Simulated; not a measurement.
# How Tb absorbs and reflects light, part 2 of 2

Aim: the dielectric function of Tb, and the optical constants that follow from it.

DFT, PBE, plane-wave PAW, default files, scalar-relativistic, independent-particle optical response without local fields.

So far. Step 2 (Ground state and bands): There are states at the Fermi level within the smearing, so the occupations stay smeared and the carriers get a Drude term. The cell is left with a pressure of 0.4 GPa, as it stands unrelaxed at this level.

In doubt: a part-filled 4f shell, where there is one, can sit in one of many states, so energies may not be the lowest and differences between runs may mislead.

### Step 3. Spectrum

The spectrum is a sum over vertical transitions between filled and empty bands at the fixed density, so many empty bands are needed.

This step: DFT, PBE, plane-wave PAW, default files, scalar-relativistic, independent-particle optical response without local fields.

input.yaml

```yaml
crystal:
  lattice:
    - [3.601, 0.0, 0.0]
    - [-1.8005, 3.118557479, 0.0]
    - [0.0, 0.0, 5.6936]
  atoms:
    - { symbol: Tb, position: [0.6666666667, 0.3333333333, 0.75], spin: 6.0 }
    - { symbol: Tb, position: [0.3333333333, 0.6666666667, 0.25], spin: 6.0 }
magnetization:
  spin_polarized: true
kpoints:
  mp_grid: { grid: [9, 9, 5] }
scf:
  occupations: { method: fermi_dirac, width: 0.05 }
hamiltonian:
  xc: pbe
  pseudopotentials: { kind: paw }
output:
  optics:
    e_range: [0, 20]
    de: 0.05
    sigma: 0.15
    drude_damping: 0.03
    nscf_kmesh: { grid: [12, 12, 6] }
    bands: { spectra_wanted_up_to: 20 }
```

Run with:

```sh
$ dft run input.yaml --threads 4 --pin off --max-ram 8192MiB --backend cpu --events-out ev --progress --plain --runs-dir out
```

Numbers of over 12 decimals in the logs are rounded to 6 here.

The log of the run:

```text
[...]
Crystal: 2 atoms, lattice volume = 63.939 Å³
Basis set: ecut = 420 eV, 1231 PW (Γ)
Bands: 30, of which v1, the nominal top of the filled ones, is band 19 counted from 1 (18 counted from 0)
Symmetry: 24 space group operations
[...]
k-points: 36 of 405
[...]
SCF iter   1: F=—  HF=-19889.781650 eV  |F-HF|=—  |Δ(HF+E_count)|=         —  Δρ=3.38e-2 (↑5.28e-3 ↓3.38e-2)  dr2=6.40e-1  dr2_m=1.77e-1  M=11.458 μB ∫|m|=11.462 μB  β_m=0.30  ethr=3.10e-3  ⟨swp⟩=5.5  Hψ=8034  notcnv=0  defer=21
[...]
SCF iter  26: F=-19887.389008 eV  HF=-19887.389008 eV  |F-HF|=3.64e-12  |Δ(HF+E_count)|=  1.46e-11  Δρ=4.21e-8 (↑8.19e-9 ↓4.21e-8)  dr2=5.26e-13  dr2_m=2.54e-13  M=12.032 μB ∫|m|=12.036 μB  ethr=1.00e-12  ⟨swp⟩=2.8  Hψ=6174  notcnv=0
SCF 1 converged in 26 iterations: F = -19887.389008 eV  dr2 = 5.26e-13
[...]
NSCF: frozen V_eff on 76 k-points
output.optics: what the bands over the 63 summed would add to eps1, eps2 and the energy-loss function is held between a lower and an upper bound (7 Lanczos steps). eps1, eps2 and their loss function (loss_summed_bands) are given on every row as the summed bands alone make them. Along an axis, on a row where the two bounds hold the loss function to about 1 % of the greater of itself and 0.5 % of |1/eps|, its cell (loss_completed) is given, with the completed eps1 and eps2 that it is formed of (a cell that is left empty reads nan in the table and null in the record). The two bounds hold it so along every axis on all 400 rows up to 20.000 eV. [rest of the remark cut]
SCF converged after 26 iterations
Magnetization: 12.0321 μB (25.0161 up, 12.9839 down)
Absolute magnetization: 12.0358 μB (∫|ρ↑−ρ↓|)
[...]
Per-site moments (μB) at R_I (Å): [(5.932392, 1.454124), (5.932392, 1.454124)]
Free energy (F): -19887.389008 eV
[...]
Internal energy: -19887.288609 eV  (E = F + TS)
E sigma→0 (E₀):  -19887.338808 eV
Entropy (-TS):   -0.100399 eV (-50.200 meV/atom)
Fermi energy:    12.361652 eV
[...]
--- Band table (eV; the first three rows and the last of 72) ---
  k-point 0 ↑: bands = [... 15 lower, 8.2740, 8.2740, 8.2751, 8.2808, 8.5374, 8.5478, 8.7327, 8.8408, ... 7 higher]
  k-point 1 ↑: bands = [... 15 lower, 8.2756, 8.2781, 8.2781, 8.2802, 8.5380, 8.5458, 8.7416, 8.8273, ... 7 higher]
  k-point 2 ↑: bands = [... 15 lower, 8.2762, 8.2770, 8.2788, 8.4635, 8.5413, 8.5481, 8.7680, 8.7957, ... 7 higher]
  k-point 35 ↓: bands = [... 15 lower, 12.4622, 12.8681, 12.8681, 12.8689, 12.8858, 13.0095, 13.0095, 13.0483, ... 7 higher]
```

Elapsed: 4.9 min, on 4 threads of Intel Xeon at 2.50GHz (Skylake/Cascade Lake), shared host; peak memory 2.3 GiB; 19 min of CPU time.

Numbers from this step:

* magnetization: 12.03 μB
* absolute magnetization: 12.04 μB
* site moments: 5.932, 5.932 μB
* main peak of the optical conductivity above 1 eV, first axis: 1.931 eV
* centre of weight of the strongest loss peak in the window: 11.47 eV
* Drude plasma energy, first axis: 2.939 eV
* bands summed: 63
* spectra valid up to: 29.64 eV
* program's estimate of the k-sum error in Im epsilon: 0.11 %
* electrons in the f-sum: 22.80

The Im ε by photon energy; read off at these points:

| photon energy (eV) | E ∥ x or y | E ∥ z |
| --- | --- | --- |
| 0.5 | 61.6 | 54.4 |
| 1.0 | 34.0 | 31.9 |
| 1.5 | 23.6 | 27.1 |
| 2.0 | 21.9 | 18.1 |
| 2.5 | 15.7 | 16.7 |
| 3.0 | 9.71 | 12.9 |
| 3.5 | 7.54 | 9.42 |
| 4.0 | 5.65 | 5.17 |
| 4.5 | 3.95 | 3.72 |
| 5.0 | 3.40 | 2.66 |
| 5.5 | 3.14 | 2.55 |
| 6.0 | 2.51 | 2.50 |
| 6.5 | 2.64 | 1.74 |
| 7.0 | 2.36 | 1.52 |
| 7.5 | 2.39 | 1.88 |
| 8.0 | 2.71 | 2.49 |
| 8.5 | 2.25 | 1.87 |
| 9.0 | 1.26 | 1.55 |
| 9.5 | 1.02 | 1.08 |
| 10.0 | 0.805 | 0.778 |
| 10.5 | 0.607 | 0.592 |
| 11.0 | 0.486 | 0.502 |
| 11.5 | 0.424 | 0.475 |
| 12.0 | 0.420 | 0.489 |
| 12.5 | 0.406 | 0.403 |
| 13.0 | 0.331 | 0.339 |
| 13.5 | 0.293 | 0.277 |
| 14.0 | 0.267 | 0.256 |
| 14.5 | 0.228 | 0.217 |
| 15.0 | 0.205 | 0.188 |
| 15.5 | 0.186 | 0.201 |
| 16.0 | 0.155 | 0.209 |
| 16.5 | 0.154 | 0.191 |
| 17.0 | 0.140 | 0.163 |
| 17.5 | 0.133 | 0.124 |
| 18.0 | 0.127 | 0.113 |
| 18.5 | 0.119 | 0.0919 |
| 19.0 | 0.123 | 0.0960 |
| 19.5 | 0.125 | 0.0988 |
| 20.0 | 0.108 | 0.0816 |

The Re ε by photon energy:

| photon energy (eV) | E ∥ x or y | E ∥ z |
| --- | --- | --- |
| 0.5 | -16.8 | -31.8 |
| 1.0 | -2.73 | -10.8 |
| 1.5 | -1.88 | -2.53 |
| 2.0 | -4.71 | -4.56 |
| 2.5 | -8.22 | -5.46 |
| 3.0 | -5.99 | -5.90 |
| 3.5 | -4.65 | -7.73 |
| 4.0 | -4.31 | -6.14 |
| 4.5 | -3.11 | -4.56 |
| 5.0 | -2.10 | -2.85 |
| 5.5 | -1.61 | -1.88 |
| 6.0 | -1.09 | -1.78 |
| 6.5 | -0.696 | -1.46 |
| 7.0 | -0.851 | -0.680 |
| 7.5 | -0.250 | 0.0686 |
| 8.0 | -0.653 | 0.0816 |
| 8.5 | -1.12 | -0.860 |
| 9.0 | -1.22 | -1.21 |
| 9.5 | -0.747 | -0.794 |
| 10.0 | -0.563 | -0.582 |
| 10.5 | -0.316 | -0.258 |
| 11.0 | -0.0828 | -0.0591 |
| 11.5 | 0.121 | 0.176 |
| 12.0 | 0.298 | 0.247 |
| 12.5 | 0.355 | 0.322 |
| 13.0 | 0.452 | 0.420 |
| 13.5 | 0.548 | 0.523 |
| 14.0 | 0.649 | 0.639 |
| 14.5 | 0.733 | 0.735 |
| 15.0 | 0.824 | 0.835 |
| 15.5 | 0.896 | 0.929 |
| 16.0 | 0.990 | 1.00 |
| 16.5 | 1.08 | 1.04 |
| 17.0 | 1.15 | 1.11 |
| 17.5 | 1.24 | 1.19 |
| 18.0 | 1.33 | 1.31 |
| 18.5 | 1.44 | 1.42 |
| 19.0 | 1.55 | 1.55 |
| 19.5 | 1.67 | 1.68 |
| 20.0 | 1.85 | 1.89 |

Table of loss function −Im 1/ε at q → 0 by energy loss; read off at these points:

| energy loss (eV) | E ∥ x or y | E ∥ z |
| --- | --- | --- |
| 0.50 | 0.0151 | 0.0137 |
| 1.00 | 0.0292 | 0.0282 |
| 1.50 | 0.0421 | 0.0366 |
| 2.00 | 0.0436 | 0.0519 |
| 2.50 | 0.0500 | 0.0542 |
| 3.00 | 0.0746 | 0.0641 |
| 3.50 | 0.0961 | 0.0634 |
| 4.00 | 0.112 | 0.0802 |
| 4.50 | 0.156 | 0.107 |
| 5.00 | 0.213 | 0.175 |
| 5.50 | 0.252 | 0.254 |
| 6.00 | 0.336 | 0.265 |
| 6.50 | 0.354 | 0.337 |
| 7.00 | 0.374 | 0.549 |
| 7.50 | 0.414 | 0.530 |
| 8.00 | 0.348 | 0.402 |
| 8.50 | 0.356 | 0.441 |
| 9.00 | 0.408 | 0.400 |
| 9.50 | 0.637 | 0.602 |
| 10.00 | 0.834 | 0.824 |
| 10.50 | 1.30 | 1.42 |
| 11.00 | 2.00 | 1.97 |
| 11.20 | 2.20 | 2.13 |
| 11.30 | 2.25 | 2.07 |
| 11.50 | 2.18 | 1.85 |
| 12.00 | 1.59 | 1.63 |
| 12.50 | 1.40 | 1.51 |
| 13.00 | 1.05 | 1.16 |
| 13.50 | 0.757 | 0.790 |
| 14.00 | 0.542 | 0.540 |
| 14.50 | 0.387 | 0.370 |
| 15.00 | 0.284 | 0.257 |
| 15.50 | 0.222 | 0.222 |
| 16.00 | 0.154 | 0.200 |
| 16.50 | 0.130 | 0.170 |
| 17.00 | 0.103 | 0.130 |
| 17.50 | 0.0855 | 0.0861 |
| 18.00 | 0.0706 | 0.0653 |
| 18.50 | 0.0575 | 0.0455 |
| 19.00 | 0.0509 | 0.0399 |
| 19.50 | 0.0446 | 0.0347 |
| 20.00 | 0.0315 | 0.0228 |

Table of reflectivity at normal incidence by photon energy; read off at these points:

| photon energy (eV) | E ∥ x or y (%) | E ∥ z (%) |
| --- | --- | --- |
| 0.50 | 74.0 | 78.0 |
| 1.00 | 63.2 | 67.3 |
| 1.50 | 57.8 | 60.1 |
| 2.00 | 59.5 | 57.5 |
| 2.50 | 62.2 | 58.1 |
| 3.00 | 58.1 | 57.7 |
| 3.50 | 54.5 | 63.1 |
| 4.00 | 54.8 | 64.6 |
| 4.50 | 51.0 | 61.8 |
| 5.00 | 43.9 | 54.4 |
| 5.50 | 39.7 | 44.4 |
| 6.00 | 34.6 | 43.5 |
| 6.50 | 29.8 | 44.0 |
| 7.00 | 31.7 | 31.0 |
| 7.50 | 24.2 | 18.7 |
| 8.00 | 29.4 | 21.2 |
| 8.50 | 35.6 | 32.8 |
| 8.90 | 46.0 | 39.0 |
| 9.00 | 45.5 | 41.4 |
| 9.50 | 37.9 | 38.3 |
| 10.00 | 36.8 | 38.2 |
| 10.50 | 32.5 | 30.3 |
| 11.00 | 24.5 | 22.9 |
| 11.50 | 15.2 | 12.6 |
| 12.00 | 8.61 | 10.2 |
| 12.50 | 7.02 | 7.87 |
| 13.00 | 4.60 | 5.28 |
| 13.50 | 2.91 | 3.19 |
| 14.00 | 1.74 | 1.78 |
| 14.50 | 1.01 | 0.959 |
| 15.00 | 0.540 | 0.460 |
| 15.50 | 0.311 | 0.299 |
| 16.00 | 0.151 | 0.269 |
| 16.50 | 0.173 | 0.227 |
| 17.00 | 0.232 | 0.216 |
| 17.50 | 0.373 | 0.273 |
| 18.00 | 0.590 | 0.507 |
| 18.50 | 0.874 | 0.792 |
| 19.00 | 1.24 | 1.22 |
| 19.50 | 1.69 | 1.71 |
| 20.00 | 2.37 | 2.51 |

Values under 1 per cm are given as 1. Table of absorption coefficient by photon energy:

| photon energy (eV) | E ∥ x or y (1/cm) | E ∥ z (1/cm) |
| --- | --- | --- |
| 0.5 | 3.2e5 | 3.5e5 |
| 1.0 | 4.4e5 | 4.8e5 |
| 1.5 | 5.4e5 | 5.9e5 |
| 2.0 | 7.5e5 | 6.9e5 |
| 2.5 | 9.1e5 | 8.6e5 |
| 3.0 | 9.0e5 | 9.6e5 |
| 3.5 | 9.2e5 | 1.1e6 |
| 4.0 | 9.7e5 | 1.1e6 |
| 4.5 | 9.2e5 | 1.0e6 |
| 5.0 | 8.8e5 | 9.3e5 |
| 5.5 | 8.9e5 | 8.9e5 |
| 6.0 | 8.4e5 | 9.5e5 |
| 6.5 | 8.6e5 | 9.0e5 |
| 7.0 | 9.2e5 | 7.7e5 |
| 7.5 | 8.8e5 | 7.2e5 |
| 8.0 | 1.1e6 | 8.9e5 |
| 8.5 | 1.2e6 | 1.0e6 |
| 9.0 | 1.1e6 | 1.2e6 |
| 9.5 | 9.7e5 | 9.9e5 |
| 10.0 | 8.9e5 | 8.9e5 |
| 10.5 | 7.5e5 | 7.2e5 |
| 11.0 | 6.0e5 | 5.9e5 |
| 11.5 | 4.7e5 | 4.7e5 |
| 12.0 | 4.0e5 | 4.7e5 |
| 12.5 | 3.8e5 | 3.9e5 |
| 13.0 | 3.1e5 | 3.2e5 |
| 13.5 | 2.6e5 | 2.5e5 |
| 14.0 | 2.3e5 | 2.2e5 |
| 14.5 | 1.9e5 | 1.8e5 |
| 15.0 | 1.7e5 | 1.6e5 |
| 15.5 | 1.5e5 | 1.6e5 |
| 16.0 | 1.3e5 | 1.7e5 |
| 16.5 | 1.2e5 | 1.6e5 |
| 17.0 | 1.1e5 | 1.3e5 |
| 17.5 | 1.1e5 | 1.0e5 |
| 18.0 | 1.0e5 | 89660 |
| 18.5 | 93392 | 72313 |
| 19.0 | 94912 | 74235 |
| 19.5 | 95770 | 75211 |
| 20.0 | 80625 | 60098 |

At chosen wavelengths:

| wavelength (nm) | n xy | k xy | R (%) xy | 1/α xy | n z | k z | R (%) z | 1/α z |
| --- | --- | --- | --- | --- | --- | --- | --- | --- |
| 1550 | 4.20 | 4.835 | 66.7 | 26 nm | 3.98 | 5.681 | 72.1 | 22 nm |
| 633 | 3.07 | 3.679 | 59.2 | 14 nm | 2.67 | 3.467 | 58.1 | 15 nm |
| 532 | 2.59 | 3.558 | 59.5 | 12 nm | 2.70 | 3.297 | 56.0 | 13 nm |
| 450 | 1.81 | 3.197 | 60.0 | 11 nm | 2.23 | 3.232 | 57.3 | 11 nm |
| 405 | 1.62 | 2.895 | 57.5 | 11 nm | 2.00 | 3.151 | 57.7 | 10 nm |
| 248 | 0.97 | 1.747 | 43.9 | 11 nm | 0.72 | 1.838 | 54.4 | 11 nm |
| 193 | 1.00 | 1.315 | 30.1 | 12 nm | 0.66 | 1.421 | 44.8 | 11 nm |

A polished face would reflect 58 % of daylight and look light grey (CIE x = 0.311, y = 0.327 under D65).

### Step 4. Results

```
gap on the path                                                       : 0 eV
main peak of the optical conductivity above 1 eV, first axis          : 1.93 eV
Drude plasma energy, first axis                                       : 2.94 eV
centre of weight of the strongest loss peak in the window, first axis : 11.5 eV
```

**Reading.** At this level (PBE, independent particles) Tb is a metal with a Drude plasma energy of 2.9 eV along x, 2.9 eV along y and 3.9 eV along z; it reflects 59 % at 550 nm for E ∥ x. Along x the bare Drude plasma energy is 2.9 eV; Re ε first rises through zero at 11.20 eV, higher, since interband strength adds to the carriers'. The strongest loss structure up to 20 eV has its centre of weight at 11.5 eV; a free-electron gas of the 22.8 electrons in the f-sum would put its plasmon at 22.2 eV. A polished face would reflect 58 % of daylight and look light grey (CIE x = 0.311, y = 0.327 under D65). In the base run ε includes the program's bounded estimate of what the bands above those summed add. The carriers' damping of 0.03 eV is typed, not computed; at 0.8 eV the carriers give 1 % of Im ε along the first axis; the rest comes from the sum over bands, which at low energy also holds close bands and the noise of the mesh. Open f shells are treated without a Hubbard term, which puts f bands too near the Fermi level. Spin-orbit coupling is left out although heavy atoms are present. The magnetic state comes from one start and need not be the lowest. The Fermi-Dirac width of 0.05 eV acts as an electron temperature of 580 K in the carriers' term. Besides steps told in other documents, this task had 1 step that ran out of time; those not told in a step above aren't shown.

[Logs are printed without paths, hosts, clocks, repeated set-up lines and the standing remarks that a program may print on its own settings, such as how far it seeks lower states.]

[Hosts, paths, dates, database ids (printed as entryN), source tags and the programs' standing remarks are cut or masked in the printed files.]
